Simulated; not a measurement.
# V_F-H in LiF (Fm-3m), charge +1

One charge state (+1) of a complex in LiF (Fm-3m), run in a cell of 54 host atoms with 1 F taken out and 1 H put in.

Method: plane-wave PAW DFT, PBEsol; relaxation and single points of a defect supercell at fixed charge in a uniform background.

### Step 1. Starting point

The cell holds 54 atoms: 27 Li, 26 F and 1 H. Its edges and angles: a = 8.499 Å, b = 8.499 Å, c = 8.499 Å, α = 60.0°, β = 60.0°, γ = 60.0°. It derives from LiF (space group Fm-3m). Nearest the centre at fractional (0.500, 0.500, 0.500): H54 at 0.34 Å, Li28 at 2.00 Å, Li34 at 2.00 Å, Li32 at 2.00 Å, Li44 at 2.00 Å, Li46 at 2.00 Å, Li50 at 2.00 Å, F12 at 2.83 Å. The cell carries charge +1.

As a file:

```xyz
54
Lattice="0.0000 6.0099 6.0099 6.0099 0.0000 6.0099 6.0099 6.0099 0.0000" Properties=species:S:1:pos:R:3 pbc="T T T"
Li    0.0000    0.0000    0.0000
F     2.0033    2.0033    2.0033
Li    2.0033    2.0033    0.0000
F     4.0066    4.0066    2.0033
Li    4.0066    4.0066    0.0000
F     6.0099    6.0099    2.0033
Li    2.0033    0.0000    2.0033
F     4.0066    2.0033    4.0066
Li    4.0066    2.0033    2.0033
F     6.0099    4.0066    4.0066
Li    6.0099    4.0066    2.0033
F     8.0132    6.0099    4.0066
Li    4.0066    0.0000    4.0066
F     6.0099    2.0033    6.0099
Li    6.0099    2.0033    4.0066
F     8.0132    4.0066    6.0099
Li    8.0132    4.0066    4.0066
F    10.0165    6.0099    6.0099
Li    0.0000    2.0033    2.0033
F     2.0033    4.0066    4.0066
Li    2.0033    4.0066    2.0033
F     4.0066    6.0099    4.0066
Li    4.0066    6.0099    2.0033
F     6.0099    8.0132    4.0066
Li    2.0033    2.0033    4.0066
F     4.0066    4.0066    6.0099
Li    4.0066    4.0066    4.0066
Li    6.0099    6.0099    4.0066
F     8.0132    8.0132    6.0099
Li    4.0066    2.0033    6.0099
F     6.0099    4.0066    8.0132
Li    6.0099    4.0066    6.0099
F     8.0132    6.0099    8.0132
Li    8.0132    6.0099    6.0099
F    10.0165    8.0132    8.0132
Li    0.0000    4.0066    4.0066
F     2.0033    6.0099    6.0099
Li    2.0033    6.0099    4.0066
F     4.0066    8.0132    6.0099
Li    4.0066    8.0132    4.0066
F     6.0099   10.0165    6.0099
Li    2.0033    4.0066    6.0099
F     4.0066    6.0099    8.0132
Li    4.0066    6.0099    6.0099
F     6.0099    8.0132    8.0132
Li    6.0099    8.0132    6.0099
F     8.0132   10.0165    8.0132
Li    4.0066    4.0066    8.0132
F     6.0099    6.0099   10.0165
Li    6.0099    6.0099    8.0132
F     8.0132    8.0132   10.0165
Li    8.0132    8.0132    8.0132
F    10.0165   10.0165   10.0165
H     6.0099    6.3452    6.0099
```

Screening for the image-charge correction: ε∞ = 2.09, ε0 = 9.46, from a response run on this crystal (DFPT, PBEsol) at that run's own cell.

The cell's shortest repeat is 8.5 Å.

The total moment is held at 1 μB.

### Step 2. Relaxing the atoms, PBEsol

Each atom starts 0.05 Å or so off its site in a random direction: a symmetric start keeps its symmetry, and would miss off-centre moves and Jahn–Teller distortions. Forces are taken at one point at (¼, ¼, ¼). The cell holds 1 electron fewer than the neutral one, with a uniform background that keeps it neutral on the whole. The electron count is odd, so at least one spin is unpaired; this run locks the moment at 1 μB.

qp1_M1.relax/input.yaml

```yaml
crystal:
  lattice:
    - [0.0, 2.00329385, 2.00329385]
    - [2.00329385, 0.0, 2.00329385]
    - [2.00329385, 2.00329385, 0.0]
  atoms:
    - { symbol: Li, position: [0.0, 0.0, 0.0] }
    - { symbol: F, position: [0.5, 0.5, 0.5] }
  supercell: [3, 3, 3]
  defects:
    - { vacancy: 27 }
    - { interstitial: { symbol: H, position: [0.527894, 0.472106, 0.527894] } }
total_charge: 1
basis:
  ecutwfc: 420
  xc_grid: 2
hamiltonian:
  xc: pbesol
  pseudopotentials: { kind: paw, paw: { folder: soft_1 }, xc_functional: pbe }
kpoints:
  mp_grid: { grid: [1, 1, 1], shift: [0.25, 0.25, 0.25] }
magnetization:
  spin_polarized: true
  initial_magnetization: 1
  spin_locking: { lock_magnetization: hard }
scf:
  occupations: { method: fixed }
  max_iter: 100
output:
  forces: true
  charged_corrections:
    epsilon: 2.09
    static_epsilon: 9.46
    defect_position: [0.5, 0.5, 0.5]
relax:
  f_tol: 0.02
  max_steps: 80
  random_displacement: { amplitude: 0.05, seed: 1298 }
checkpoint:
  write: "../qp1_M1.relax.run"
  compress: false
  write_wavefunctions: true
  write_every: 100000
```

Launch:

```bash
$ dft run input.yaml --threads 4 --pin off --max-ram 7536MiB --backend cpu --events-out ev --progress --plain --runs-dir out
```

Numbers of over 12 decimals in the logs are rounded to 6 here.

What it wrote:

```text
[... repeated set-up lines and file paths are left out, and long positions are rounded to six places ...]
Engine: dft, aarch64-unknown-linux-gnu
Pseudopotentials: kind: paw
Pseudopotential: Li, paw, valence charge 3, recommended cutoff 420 eV (normal), soft_1/Li.paw
Pseudopotential: F, paw, valence charge 7, recommended cutoff 420 eV (normal), soft_1/F.paw
Pseudopotential: H, paw, valence charge 1, recommended cutoff 420 eV (normal), soft_1/H.paw
Functional definition: PBEsol
  exchange = pbesol_x
  correlation = pbesol_c
Crystal: 54 atoms, lattice volume = 434.138 Å³
Basis set: ecut = 420 eV, 8441 PW (Γ), exchange–correlation on 120×120×120 points (8 copies of the dense FFT grid, shifted against one another)
Bands: 186, of which v1, the nominal top of the filled ones, is band 132 counted from 1 (131 counted from 0)
Symmetry: 1 space group operations
k-points: 1
Non-local potential: Li, projectors of the file, l = 0: 3, l = 1: 2, l = 2: 1
Non-local potential: F, projectors of the file, l = 0: 2, l = 1: 2, l = 2: 1
Non-local potential: H, projectors of the file, l = 0: 2, l = 1: 1
PAW form: soft (Blöchl's): semilocal exchange-correlation on the pseudo side does not see the compensation charge
PAW frozen core: F, regenerated for the run's functional, and the local potential with it (the file was generated under x = pbe(κ = 0.804, μ = 0.219515), c = pbe(β = 0.066725))
PAW one-centre angular grid: Li, 110 points (default); XC on 64 Gauss nodes
PAW one-centre angular grid: F, 110 points (default); XC on 64 Gauss nodes
PAW one-centre angular grid: H, 110 points (default); XC on 64 Gauss nodes
Initial density: superposition of atomic densities (chi_scale 0.1, normalization cell, long waves kept (reshape's long-wave potential 0.32 eV rms))
Starting moments: Σ|m| = 1 μB on 54 of 54 sites
Initial wavefunctions: pseudopotential atomic-orbital guess
Functional: x = pbesol(κ = 0.804, μ = 0.123457), c = pbesol(β = 0.046)
SCF iter   1: F=—  HF=-26389.289937 eV  |F-HF|=—  |Δ(HF+E_count)|=         —  Δρ=3.90e-2 (↑3.09e-2 ↓3.90e-2)  dr2=1.47e1  dr2_m=2.78e-1  M=1.000 μB ∫|m|=1.025 μB  β_m=0.30  ethr=3.10e-3  ⟨swp⟩=4.0  Hψ=1176  notcnv=0  defer=100
preconditioner: auto → Resta (q_TF=auto, 2.510 Å⁻¹)  ε∞=2.8  [insulator: Δε(μ)=0.045 eV  Ē_g=19.317 eV  n_scr=112 (ndim 8)  ℏωp=25.8 eV  f_vac=0.000  ε∞_Penn≈2.8]
spin=Collinear: Resta preconditioning applied to the charge; magnetization (m = ρ↑ − ρ↓) channel mixes plain (no charge-response kernel on spin).
SCF iter   2: F=—  HF=-26389.564440 eV  |F-HF|=—  |Δ(HF+E_count)|=   2.75e-1  Δρ=2.63e-2 (↑2.16e-2 ↓2.63e-2)  dr2=4.91e0  dr2_m=2.55e-1  M=1.000 μB ∫|m|=1.060 μB  β_m=0.39  ethr=3.10e-3  ⟨swp⟩=2.0  Hψ=395  notcnv=0  defer=102
SCF iter   3: F=—  HF=-26390.773764 eV  |F-HF|=—  |Δ(HF+E_count)|=    1.21e0  Δρ=1.70e-2 (↑1.44e-2 ↓1.70e-2)  dr2=2.15e0  dr2_m=1.33e-1  M=1.000 μB ∫|m|=1.048 μB  β_m=0.70  ethr=1.87e-3  ⟨swp⟩=2.0  Hψ=394  notcnv=0  defer=103
SCF iter   4: F=—  HF=-26391.616847 eV  |F-HF|=—  |Δ(HF+E_count)|=   8.43e-1  Δρ=6.99e-3 (↑6.26e-3 ↓6.99e-3)  dr2=4.31e-1  dr2_m=3.58e-3  M=1.000 μB ∫|m|=1.041 μB  β_m=0.60  ethr=8.19e-4  ⟨swp⟩=2.5  Hψ=438  notcnv=0  defer=104
SCF iter   5: F=—  HF=-26391.529898 eV  |F-HF|=—  |Δ(HF+E_count)|=   8.69e-2  Δρ=1.12e-3 (↑1.12e-3 ↓1.12e-3)  dr2=1.82e-2  dr2_m=6.07e-4  M=1.000 μB ∫|m|=1.042 μB  β_m=0.73  ethr=1.64e-4  ⟨swp⟩=2.5  Hψ=542  notcnv=0  defer=105
SCF iter   6: F=—  HF=-26391.538313 eV  |F-HF|=—  |Δ(HF+E_count)|=   8.42e-3  Δρ=7.65e-4 (↑6.02e-4 ↓7.65e-4)  dr2=5.78e-3  dr2_m=1.63e-4  M=1.000 μB ∫|m|=1.040 μB  β_m=0.66  ethr=6.92e-6  ⟨swp⟩=3.0  Hψ=478  notcnv=0  defer=105
SCF iter   7: F=—  HF=-26391.538507 eV  |F-HF|=—  |Δ(HF+E_count)|=   1.94e-4  Δρ=2.79e-4 (↑1.04e-4 ↓2.79e-4)  dr2=5.37e-4  dr2_m=6.81e-5  M=1.000 μB ∫|m|=1.040 μB  β_m=0.72  ethr=2.20e-6  ⟨swp⟩=2.0  Hψ=532  notcnv=0  defer=105
SCF iter   8: F=—  HF=-26391.538505 eV  |F-HF|=—  |Δ(HF+E_count)|=   1.97e-6  Δρ=1.53e-4 (↑6.46e-5 ↓1.53e-4)  dr2=1.85e-4  dr2_m=1.92e-5  M=1.000 μB ∫|m|=1.040 μB  β_m=0.78  ethr=2.04e-7  ⟨swp⟩=2.0  Hψ=445  notcnv=0  defer=105
SCF iter   9: F=—  HF=-26391.538484 eV  |F-HF|=—  |Δ(HF+E_count)|=   2.14e-5  Δρ=8.14e-5 (↑3.85e-5 ↓8.14e-5)  dr2=5.51e-5  dr2_m=4.68e-6  M=1.000 μB ∫|m|=1.040 μB  β_m=0.66  ethr=7.04e-8  ⟨swp⟩=2.5  Hψ=450  notcnv=0  defer=105
SCF iter  10: F=-26391.538467 eV  HF=-26391.538468 eV  |F-HF|=8.36e-7  |Δ(HF+E_count)|=   1.61e-5  Δρ=2.24e-5 (↑2.10e-5 ↓2.24e-5)  dr2=4.84e-6  dr2_m=9.30e-8  M=1.000 μB ∫|m|=1.040 μB  ethr=3.80e-9  ⟨swp⟩=2.0  Hψ=958  notcnv=0
SCF 1 converged in 10 iterations: F = -26391.538467 eV  dr2 = 4.84e-6
  greatest PAW one-centre occupation: 1.000 electrons in one spin orbital (limit 2), on the Li atom at site 45 (counted from 0), in its partial waves of l = 0
relax step   1: F+E_penalty+E_count = -26391.53846720 eV  Δ(F+E_penalty+E_count) = +0.000e0 eV  max|allowed force component| = 1.886e0 eV/Å  Δτ_max = 0.0000 Å  (10 SCF iters, dr2 threshold 1.00e-5 eV, accepted)
[... the SCF cycles and remarks between the steps are left out from here to the last step ...]
relax step   2: F+E_penalty+E_count = -26392.38145225 eV  Δ(F+E_penalty+E_count) = -8.430e-1 eV  max|allowed force component| = 9.208e-1 eV/Å  Δτ_max = 0.1302 Å  (6 SCF iters, dr2 threshold 1.00e-4 eV, accepted)
relax step   3: F+E_penalty+E_count = -26392.70513331 eV  Δ(F+E_penalty+E_count) = -3.237e-1 eV  max|allowed force component| = 1.231e-1 eV/Å  Δτ_max = 0.1628 Å  (6 SCF iters, dr2 threshold 5.30e-5 eV, accepted)
relax step   4: F+E_penalty+E_count = -26392.74827190 eV  Δ(F+E_penalty+E_count) = -4.314e-2 eV  max|allowed force component| = 3.323e-2 eV/Å  Δτ_max = 0.1726 Å  (8 SCF iters, dr2 threshold 9.47e-7 eV, accepted)
SCF iter   1: F=—  HF=-26392.745780 eV  |F-HF|=—  |Δ(HF+E_count)|=         —  Δρ=5.25e-4 (↑5.25e-4 ↓5.03e-4)  dr2=8.45e-4  dr2_m=4.22e-4  M=1.000 μB ∫|m|=1.030 μB  β_m=0.30  ethr=2.98e-6  ⟨swp⟩=5.0  Hψ=720  notcnv=0  defer=105
SCF iter   2: F=—  HF=-26392.747400 eV  |F-HF|=—  |Δ(HF+E_count)|=   1.62e-3  Δρ=3.78e-4 (↑3.78e-4 ↓3.52e-4)  dr2=4.48e-4  dr2_m=2.24e-4  M=1.000 μB ∫|m|=1.030 μB  β_m=0.65  ethr=3.21e-7  ⟨swp⟩=2.0  Hψ=545  notcnv=0  defer=105
SCF iter   3: F=—  HF=-26392.749527 eV  |F-HF|=—  |Δ(HF+E_count)|=   2.13e-3  Δρ=5.14e-5 (↑5.14e-5 ↓4.69e-5)  dr2=2.14e-5  dr2_m=1.05e-6  M=1.000 μB ∫|m|=1.030 μB  β_m=0.60  ethr=1.70e-7  ⟨swp⟩=2.5  Hψ=434  notcnv=0  defer=105
SCF iter   4: F=—  HF=-26392.750095 eV  |F-HF|=—  |Δ(HF+E_count)|=   5.68e-4  Δρ=1.59e-5 (↑1.37e-5 ↓1.59e-5)  dr2=1.81e-6  dr2_m=1.72e-7  M=1.000 μB ∫|m|=1.030 μB  β_m=0.69  ethr=8.13e-9  ⟨swp⟩=2.0  Hψ=478  notcnv=0  defer=97
SCF iter   5: F=—  HF=-26392.750096 eV  |F-HF|=—  |Δ(HF+E_count)|=   7.02e-7  Δρ=3.76e-6 (↑3.46e-6 ↓3.76e-6)  dr2=1.77e-7  dr2_m=1.45e-8  M=1.000 μB ∫|m|=1.030 μB  β_m=0.80  ethr=6.90e-10  ⟨swp⟩=2.0  Hψ=438  notcnv=0  defer=97
SCF iter   6: F=-26392.750096 eV  HF=-26392.750096 eV  |F-HF|=4.42e-9  |Δ(HF+E_count)|=   1.19e-7  Δρ=1.20e-6 (↑1.20e-6 ↓1.20e-6)  dr2=1.64e-8  dr2_m=9.56e-10  M=1.000 μB ∫|m|=1.030 μB  ethr=3.80e-11  ⟨swp⟩=3.0  Hψ=903  notcnv=0
SCF 5 converged in 6 iterations: F = -26392.750096 eV  dr2 = 1.64e-8
relax step   5: F+E_penalty+E_count = -26392.75009572 eV  Δ(F+E_penalty+E_count) = -1.824e-3 eV  max|allowed force component| = 4.890e-3 eV/Å  Δτ_max = 0.0155 Å  (6 SCF iters, accepted)
NSCF: frozen V_eff on 1 k-points
the band table was solved once a step of the walk had ended and its energy, with any forces and stress, was formed, with the checks that follow a solve (1813 applications of the Hamiltonian). They found nothing against the state; [...]
SCF converged after 6 iterations
Stability checked in part: among states of this total moment the steps that led to this state did not find it unstable. No probe was made; neither looks for a lower state of another moment (fixed_total_moment; see scf.lower_state_search)
Magnetization: 1.0000 μB (132.0000 up, 131.0000 down)
Absolute magnetization: 1.0286 μB (∫|ρ↑−ρ↓|, with the PAW one-centre terms)
Spin contamination: 0.0013 ħ² per cell (⟨S²⟩ above its minimum at these occupations)
Per-site moments (μB) at R_I (Å): [(1.891444595251931e-5, 0.814504), (-1.2083679990660758e-5, 0.824426), (0.000252856, 0.824447), [... 51 left out ...]
Free energy (F): -26392.750096 eV
Harris-Foulkes:  -26392.750096 eV  (|F-HF|=4.42e-9)
Internal energy: -26392.750096 eV  (E = F + TS)
E sigma→0 (E₀):  -26392.750096 eV
Fermi energy:    0.868120 (↑ 0.862743, ↓ 0.868120) eV
--- Per-component energies (eV) ---
  E_band       = -3126.500312
  E_kinetic    = 5627.727682
  E_local      = -17435.465007  (includes V_loc(G=0)·N_el)
  E_nonlocal   = 1751.662928
  E_hartree    = 6082.784147
  E_xc         = -2241.931062
  E_vxc        = -2896.297399  (∫ρ·V_xc dr)
  E_paw        = -5765.658361  (= ΣΔE_a)
  E_vpaw       = -2339.720679  (= ΣTr[D̂ρ^β])
  E_aug_tail   = 0.025157  (compensation charges beyond the density's cutoff)
  E_ewald      = -14412.999090
  E_core_change = 1.103509  (= ΣΔE_core)
  E_smearing   = -0.000000  (= −TS)
  E_closure    = 0.000000  (closes the sum)
  E_deformation_potential = 15.646031  (in the stress; not in F)
  Σ components = -26392.750096   (vs F -26392.750096, Δ=0.00e0)
--- Forces (eV/Å), atoms counted from 1 ---
  atom   1  Li    -0.00137109    -0.00126916     0.00084322
  atom   2  F      0.00089112     0.00093396     0.00137561
  [... 7 atoms left out ...]
  atom  10  F      0.00106736    -0.00182604    -0.00022765
  [... 13 atoms left out ...]
  atom  24  F      0.00021567     0.00122600    -0.00047011
  [... 3 atoms left out ...]
  atom  28  Li    -0.00046371    -0.00057996     0.00166310
  [... 2 atoms left out ...]
  atom  31  F      0.00012714    -0.00228624     0.00027882
  atom  32  Li    -0.00229462     0.00489022    -0.00005830
  [... 1 atom left out ...]
  atom  34  Li    -0.00120877    -0.00034956     0.00085480
  [... 9 atoms left out ...]
  atom  44  Li     0.00127038     0.00055801    -0.00088774
  [... 1 atom left out ...]
  atom  46  Li     0.00005619    -0.00050725     0.00048897
  [... 3 atoms left out ...]
  atom  50  Li    -0.00093118     0.00114013    -0.00199939
  [... 3 atoms left out ...]
  atom  54  H      0.00029605    -0.00165608    -0.00007937
  max |Σ_I F_I| component: 9.63e-6 eV/Å
--- Charged-cell corrections in eV (Makov–Payne, q = +1.000 e, ε = 9.460) ---
  F (periodic)     = -26392.750096  (uncorrected; the corrections below are reported, never added to it)
  E_corr1          = +0.290309  (monopole, q²α_M/2εL)
  F Makov-Payne    = -26392.459786  (F + E_corr1; no measured alignment; for a localised charge, not one spread in a band: unchecked)
  no potential alignment in this run, which stands beside a crystal: run the host's input off dft write-host-input, and read the two finished runs by dft place-levels (neither reads a slab, a wire or a sheet, whose cell leaves a vacuum)
--- Band table (eV) ---
  k-point 0 ↑: bands = ["-39.3380", "-39.3274", "-39.3256", "-39.3248", [... 178 left out ...] "18.3272", "18.3284", "18.3952", "18.3956"]
  k-point 0 ↓: bands = ["-39.3361", "-39.3256", "-39.3239", "-39.3230", [... 178 left out ...] "18.4106", "18.4108", "18.5448", "18.5462"]
--- Relaxed structure (5 steps of the walk, 5 accepted, 0 SCFs on fresh bases) ---
  F+E_penalty+E_count = -26392.75009572 eV   max|allowed force component| = 4.890e-3 eV/Å
  atoms:
    - { symbol: Li, position: [0.000999, -0.000576, 0.000177] }
    - { symbol: F, position: [0.167359, 0.165716, 0.166450] }
    [... 7 atoms left out ...]
    - { symbol: F, position: [0.173971, 0.499399, 0.500112] }
    [... 13 atoms left out ...]
    - { symbol: F, position: [0.501042, 0.172197, 0.827326] }
    [... 3 atoms left out ...]
    - { symbol: Li, position: [0.317572, 0.315933, 0.683550] }
    [... 2 atoms left out ...]
    - { symbol: F, position: [0.501046, 0.826665, 0.172886] }
    - { symbol: Li, position: [0.317452, 0.682964, 0.316683] }
    [... 1 atom left out ...]
    - { symbol: Li, position: [0.317598, 0.682841, 0.683628] }
    [... 9 atoms left out ...]
    - { symbol: Li, position: [0.684467, 0.316044, 0.316571] }
    [... 1 atom left out ...]
    - { symbol: Li, position: [0.684529, 0.315970, 0.683557] }
    [... 3 atoms left out ...]
    - { symbol: Li, position: [0.684452, 0.683002, 0.316628] }
    [... 3 atoms left out ...]
    - { symbol: H, position: [0.501288, 0.499218, 0.500232] }
```

Wall time 36 s (4 threads of Arm Neoverse V1, shared host); peak memory 1.2 GiB.

Step by step:

```tsv
step	energy less that of the first step (eV)	largest force component (eV/Å)
1	0.0000	1.8856
2	-0.8430	0.9208
3	-1.1667	0.1231
4	-1.2098	0.0332
5	-1.2116	0.0049
```

The atoms that moved most (Å, from the sites as typed, ahead of the random displacement, the mean shift of all atoms taken out):

```tsv
atom	dx	dy	dz	length
H54	-0.001	-0.327	0.000	0.327
Li46	0.000	0.208	0.000	0.208
Li50	0.001	0.006	0.202	0.202
Li28	0.000	0.006	-0.202	0.202
Li34	0.202	0.007	0.000	0.202
Li44	-0.202	0.006	0.000	0.202
Li32	0.001	-0.196	0.000	0.196
F26	0.038	0.044	0.000	0.058
```

The largest force component ends at 0.0049 eV/Å, within the tolerance of 0.02 eV/Å. The energy fell by 1.21 eV, counted from the randomly displaced start.

The atoms nearest to the centre after the run:

```tsv
atom	distance (Å)
H54	0.010
Li32	2.199
Li34	2.202
Li28	2.203
Li44	2.208
Li50	2.208
Li46	2.212
F10	2.773
F16	2.774
F26	2.777
F12	2.777
F31	2.778
F22	2.780
F33	2.780
F29	2.783
F24	2.784
```

Neighbours of the added atoms: H54: Li46 2.20, Li44 2.20, Li50 2.21 Å.

(Part 1 of 2 ends here.)

[Logs are printed without paths, hosts, clocks, repeated set-up lines and the standing remarks that a program may print on its own settings, such as how far it seeks lower states.]

[Hosts, paths, dates, database ids (printed as entryN), source tags and the programs' standing remarks are cut or masked in the printed files.]

[A defect's name tells the site on which it was built; relaxed atoms can leave that site.]

[For some hosts the program warned that the k-mesh of the response run may be too coarse for force constants and the static dielectric constant; such warnings are not shown here.]
